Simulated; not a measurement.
# SnPHO3 (Cc): band gap by G0W0 on PBE, part 2 of 3

How far does one-shot GW move the PBE gap of SnPHO3 (Cc)?

PBE, then G0W0 on it, plane waves, PAW. Known limits of the many-body steps: finite bands, screening cutoff and k mesh; no spin-orbit coupling in G0W0.

So far. Step 3 (The PBE band structure): Over mesh and path the gap is 3.573 eV, from k = (0.100, 0.100, -0.100) to k = (0.000, 0.000, -0.450). The least direct gap found is 3.774 eV, at k = Γ. On the 4×4×6 mesh alone the same run gives 3.596 eV, so that mesh misses an edge of PBE: 3.596 − 3.573 = +0.023 eV.

**4. G0W0 on the 2×2×4 mesh**

G0W0 replaces the xc potential by a self-energy built once from the orbitals of the start. Levels are corrected in the window of bands that the input names, at points of the mesh.

This step: G0W0 on PBE, plane waves, PAW; PAW set soft_1.

input.yaml

```yaml
crystal:
  lattice:
    - [3.53785, -6.1734, 0.0]
    - [3.53785, 6.1734, 0.0]
    - [-2.4064519505, 0.0, 4.0161146174]
  atoms:
    - { symbol: Sn, position: [0.0346348397, 0.7576168482, 0.9413116492] }
    - { symbol: Sn, position: [0.7576168482, 0.0346348397, 0.4413116492] }
    - { symbol: H, position: [0.4125363365, 0.3019608886, 0.896928282] }
    - { symbol: H, position: [0.3019608886, 0.4125363365, 0.396928282] }
    - { symbol: P, position: [0.6386177545, 0.3656956079, 0.108934328] }
    - { symbol: P, position: [0.3656956079, 0.6386177545, 0.608934328] }
    - { symbol: O, position: [0.762687513, 0.6070401173, 0.4190579079] }
    - { symbol: O, position: [0.6070401173, 0.762687513, 0.9190579079] }
    - { symbol: O, position: [0.5656347291, 0.1431609431, 0.173991049] }
    - { symbol: O, position: [0.1431609431, 0.5656347291, 0.673991049] }
    - { symbol: O, position: [0.7922713772, 0.3988630448, 0.916646784] }
    - { symbol: O, position: [0.3988630448, 0.7922713772, 0.416646784] }
kpoints:
  mp_grid: { grid: [2, 2, 4] }
hamiltonian:
  xc: pbe
  pseudopotentials: { kind: paw, paw: { folder: soft_1 } }
scf:
  occupations: { method: fixed }
gw:
  n_empty_bands: 806
  ecut_chi: 160.0
  qp_bands: [v4, c4]
  qp_kpoints: band_edges
  screening: { model: contour_deformation }
```

On the command line:

```sh
> dft run input.yaml --threads 2 --pin off --max-ram 92160MiB --backend cuda --events-out ev --progress --plain --runs-dir out --devices 1 --max-vram 13GiB
```

Numbers of over 12 decimals in the logs are rounded to 6 here.

What it wrote:

```text
GPUs: using 1 of 1 available (devices: 1).
[...]
GPU FFT provider: cuFFT
GPU libraries: cuBLAS 13.8.2, cuFFT 12.4.0, cuSOLVER 12.3.4
Crystal: 12 atoms, lattice volume = 175.428 Å³
Basis set: ecut = 420 eV, 3423 PW (Γ)
Bands: 50, of which v1, the nominal top of the filled ones, is band 38 counted from 1 (37 counted from 0)
Symmetry: 2 space group operations
[...]
k-points: 9 of 16 (time reversal used)
[...]
GPU buffer pool allocated for 73728 grid points (all kernels)
[...]
SCF iter   1: F=—  HF=-17002.346185 eV  |F-HF|=—  |Δ(HF+E_count)|=         —  Δρ=7.79e-2  dr2=9.51e0  ethr=3.10e-3  ⟨swp⟩=5.0  Hψ=1792  notcnv=0  defer=78
[...]
SCF iter  11: F=-16999.564067 eV  HF=-16999.564067 eV  |F-HF|=4.89e-9  |Δ(HF+E_count)|=   1.71e-8  Δρ=1.84e-6  dr2=6.44e-9  ethr=1.32e-10  ⟨swp⟩=1.8  Hψ=1068  notcnv=0
SCF 1 converged in 11 iterations: F = -16999.564067 eV  dr2 = 6.44e-9
[...]
the band table was solved once the SCF had ended and its energy, with any forces and stress, was formed, with the checks that follow a solve (1846 applications of the Hamiltonian). They found nothing against the state; the energy, forces and stress were not computed again (output.eigenvalues in the input reference)
[...]
G₀W₀ screening: q 1/9
[... further progress lines ...]
[...]
SCF converged after 11 iterations
Free energy (F): -16999.564067 eV
[...]
Internal energy: -16999.564067 eV  (E = F + TS)
E sigma→0 (E₀):  -16999.564067 eV
Fermi energy:    4.551416 eV
[...]
--- Band table (eV; the first three rows and the last of 9) ---
  k-point 0: bands = [... 34 lower, 2.7989, 2.8935, 3.7145, 4.5514, 8.3251, 9.5656, 9.6377, 9.8452, ... 8 higher]
  k-point 1: bands = [... 34 lower, 2.7632, 3.1447, 3.5445, 4.2663, 8.3206, 8.9760, 9.6202, 10.2104, ... 8 higher]
  k-point 2: bands = [... 34 lower, 3.1615, 3.1615, 3.7258, 3.7258, 8.1476, 8.1476, 10.0584, 10.0584, ... 8 higher]
  k-point 8: bands = [... 34 lower, 3.1697, 3.1697, 3.7717, 3.7717, 8.2024, 8.2024, 9.5552, 9.5552, ... 8 higher]
--- G₀W₀: contour deformation, 6 samples at zero and on the imaginary axis and 1 off it, 16 q-points, 806 empty bands' worth ---
  eigenvalues of the whole cell's RPA ε∞ on this k-mesh (on a slab, of 1 + 4πα/V) = 3.2676, 3.3901, 3.4362; static W/v taken at q = 0 is 0.296481
  gw.qp_kpoints: band_edges: 9 of 9 stored k-points solved, in 1 pass; an edge of the gap read off the rows below is read off those points alone
    ik  band        ε_KS         Σx   Σc(E_QP)       V_xc       Z   E_QP_lin       E_QP  E_QP is
     0    35      2.7989   -24.4958     4.0731   -19.1733  0.7575     1.5233     1.5496  root
     0    36      2.8935   -25.5053     4.5330   -19.7891  0.7483     1.6853     1.7103  root
     0    37      3.7145   -21.8878     2.7881   -17.8594  0.7762     2.4526     2.4743  root
     0    38      4.5514   -20.5090     1.8226   -17.5610  0.7885     3.4116     3.4260  root
     0    39      8.3251    -7.6778    -3.6323   -11.9599  0.8204     8.9794     8.9749  root
     0    40      9.5656    -9.4009    -3.7746   -13.9841  0.8047    10.3823    10.3742  root
     0    41      9.6377    -7.0314    -3.9532   -11.6809  0.8138    10.3403    10.3340  root
     0    42      9.8452    -8.6485    -3.8896   -13.3347  0.8047    10.6501    10.6417  root
     1    35      2.7632   -24.7850     4.2344   -19.3138  0.7534     1.4992     1.5264  root
     1    36      3.1447   -25.0706     4.2504   -19.6577  0.7531     1.9591     1.9822  root
     1    37      3.5445   -21.6340     2.7941   -17.6021  0.7753     2.2845     2.3068  root
     1    38      4.2663   -20.5917     2.0124   -17.4231  0.7860     3.0940     3.1102  root
     1    39      8.3206    -8.0308    -3.6471   -12.3324  0.8180     8.9796     8.9750  root
     1    40      8.9760    -7.6172    -3.5878   -11.8324  0.8116     9.6081     9.6034  root
     1    41      9.6202    -8.5132    -3.8786   -13.1867  0.8091    10.4230    10.4151  root
     1    42     10.2104    -8.8604    -3.9017   -13.6165  0.8070    11.0742    11.0648  root
     2    35      3.1615   -24.9994     4.1212   -19.7163  0.7545     1.9769     1.9996  root
     2    36      3.1615   -24.9994     4.1212   -19.7163  0.7545     1.9769     1.9996  root
     2    37      3.7258   -21.1298     2.4844   -17.4457  0.7790     2.5063     2.5262  root
     2    38      3.7258   -21.1298     2.4844   -17.4457  0.7790     2.5063     2.5262  root
     2    39      8.1476    -7.6819    -3.4374   -11.6936  0.8184     8.7253     8.7219  root
     2    40      8.1476    -7.6819    -3.4374   -11.6936  0.8184     8.7253     8.7219  root
     2    41     10.0584    -8.5847    -3.9123   -13.3178  0.8076    10.8879    10.8792  root
     2    42     10.0584    -8.5847    -3.9123   -13.3178  0.8076    10.8879    10.8792  root
     3    35      2.7525   -24.8315     4.2956   -19.2793  0.7537     1.4682     1.4960  root
     3    36      2.9118   -25.7675     4.5504   -20.0459  0.7480     1.7163     1.7407  root
     3    37      3.6609   -20.5330     2.4665   -16.8625  0.7800     2.4369     2.4570  root
     3    38      4.2986   -20.5403     2.0095   -17.3641  0.7866     3.1155     3.1319  root
     3    39      8.8693    -8.5008    -3.7778   -12.9957  0.8147     9.5922     9.5864  root
     3    40      9.1177    -8.2736    -3.7932   -12.7632  0.8143     9.8197     9.8141  root
     3    41      9.5120    -8.3048    -3.8659   -12.9392  0.8075    10.2881    10.2805  root
     3    42     10.1032    -8.0304    -4.0593   -12.8914  0.8088    10.9136    10.9048  root
     4    35      2.8193   -25.0334     4.3648   -19.4562  0.7506     1.5806     1.6069  root
     4    36      2.9946   -25.3506     4.3712   -19.8038  0.7510     1.7950     1.8191  root
     4    37      3.8149   -21.2956     2.5418   -17.5417  0.7794     2.5830     2.6030  root
     4    38      4.2514   -20.6939     2.0943   -17.4524  0.7849     3.0883     3.1044  root
     4    39      8.4867    -7.5396    -3.5539   -11.6986  0.8171     9.0957     9.0918  root
     4    40      8.7083    -7.7557    -3.6689   -12.0536  0.8186     9.3417     9.3373  root
     4    41      9.3486    -8.2089    -3.8400   -12.7858  0.8137    10.0919    10.0856  root
     4    42      9.7209    -8.2129    -3.9054   -12.8829  0.8135    10.4927    10.4855  root
[...]
7    39      8.6428    -7.7299    -3.5636   -11.9194  0.8141     9.2731     9.2686  root
     7    40      8.9349    -8.3070    -3.7045   -12.6915  0.8152     9.6201     9.6149  root
     7    41      9.6310    -8.6103    -3.9302   -13.3464  0.8112    10.4447    10.4368  root
     7    42      9.8328    -9.4333    -3.8189   -14.0801  0.8024    10.6696    10.6606  root
     8    35      3.1697   -24.9908     4.1863   -19.6156  0.7546     1.9568     1.9807  root
     8    36      3.1697   -24.9908     4.1863   -19.6156  0.7546     1.9568     1.9807  root
     8    37      3.7717   -20.8986     2.3159   -17.3880  0.7810     2.5579     2.5770  root
     8    38      3.7717   -20.8986     2.3159   -17.3880  0.7810     2.5579     2.5770  root
     8    39      8.2024    -7.5587    -3.4241   -11.5546  0.8196     8.7776     8.7742  root
     8    40      8.2024    -7.5587    -3.4241   -11.5546  0.8196     8.7776     8.7742  root
     8    41      9.5552    -8.3409    -3.8496   -12.9724  0.8103    10.3448    10.3371  root
     8    42      9.5552    -8.3409    -3.8496   -12.9724  0.8103    10.3448    10.3371  root
```

Wall time 31 s (1 × NVIDIA H100 80GB HBM3 (shared by 6 runs) with 2 threads of AMD EPYC 7R13 (Zen 3), shared host); peak memory 2.3 GiB.

This step gave:

- bands summed: 844
- RPA ε∞ on this mesh (eigenvalues): 3.268, 3.390, 3.436
- plane waves in the screening matrix: 825
- q-points in the mesh: 16
- G0W0 gap over the corrected points: 5.296 eV
- k of the valence top: 0, 0, 0
- k of the conduction bottom: 0, 0, -0.5
- starting gap on the mesh: 3.596 eV
- Z at the valence top: 0.7885
- Z at the conduction bottom: 0.8184
- least direct G0W0 gap over the corrected points: 5.549 eV

Over all 9 irreducible mesh points the G0W0 gap is 5.296 eV, from k = Γ to k = (0.000, 0.000, -0.500). The PBE gap of this run on the mesh is 3.596 eV. The two states that bound the G0W0 gap lie that far apart at the start, so the correction of the gap is 5.296 − 3.596 = +1.700 eV. The start of this run differs from the step before in mesh (4×4×6 and 2×2×4).

Labels follow the order of the start: v1 is the top filled band, c1 the lowest empty one; levels that stay degenerate share a row, the window can cut a multiplet, doubted levels are not marked in this list, bands outside the window were not corrected, and the list may be a part of the corrected levels. The levels before and after the correction (eV, zero at the valence-band top of each column):

```
           conduction bottom  valence top
Kohn-Sham               3.60         0.00
     G0W0               5.30         0.00
```

```csv
,level,occupation,energy (eV)
Kohn-Sham,Γ v3,2,-1.658
Kohn-Sham,Γ v2,2,-0.837
Kohn-Sham,Γ v1,2,0.000
Kohn-Sham,Γ c1,0,3.774
Kohn-Sham,Γ c2,0,5.014
Kohn-Sham,Γ c3,0,5.086
Kohn-Sham,(0 0 -0.5) v3,2,-1.390
Kohn-Sham,(0 0 -0.5) v2-v1,2,-0.826
Kohn-Sham,(0 0 -0.5) c1-c2,0,3.596
Kohn-Sham,(0 0 -0.5) c3,0,5.507
G0W0,Γ v3,2,-1.716
G0W0,Γ v2,2,-0.952
G0W0,Γ v1,2,0.000
G0W0,Γ c1,0,5.549
G0W0,Γ c2,0,6.948
G0W0,Γ c3,0,6.908
G0W0,(0 0 -0.5) v3,2,-1.426
G0W0,(0 0 -0.5) v2-v1,2,-0.900
G0W0,(0 0 -0.5) c1-c2,0,5.296
G0W0,(0 0 -0.5) c3,0,7.453
```

The parts of the quasiparticle energy for the two states that bound the G0W0 gap, in eV on the run's own scale (QP = start + Σx + Σc − Vxc, with Σc at the quasiparticle energy):

| edge | k | band | start | Σx | Σc | Vxc | Z | QP |
| --- | --- | --- | --- | --- | --- | --- | --- | --- |
| valence top | Γ | 38 | 4.551 | −20.509 | 1.823 | −17.561 | 0.788 | 3.426 |
| conduction bottom | (0.000, 0.000, -0.500) | 39 | 8.148 | −7.682 | −3.437 | −11.694 | 0.818 | 8.722 |

(Part 2 of 3 ends here.)

[Paths, hosts, dates, memory and timing lines, banners, echoed tables and standing remarks are left out of the program output.]

[Logs are printed without paths, hosts, clocks, repeated set-up lines and the standing remarks that a program may print on its own settings, such as how far it seeks lower states.]

[Runs of the session that timed out or met a known fault of the program may be left out.]

[Cells called generated may have been cut or substituted from an entry of the Crystallography Open Database or the Materials Project.]

[Hosts, paths, dates, database ids (printed as entryN), source tags and the programs' standing remarks are cut or masked in the printed files.]

[Where an RPA ε∞ is given, it is that of the G0W0 mesh and is not shown converged in it. Names of k-points follow the symmetry that the program found, which can be lower than the space group named. Band edges on a path are those of the sampled points; other points can move an edge, and change direct to indirect where valleys lie close.]

[Hybrid gaps are those of their k-mesh and are not shown converged in it.]
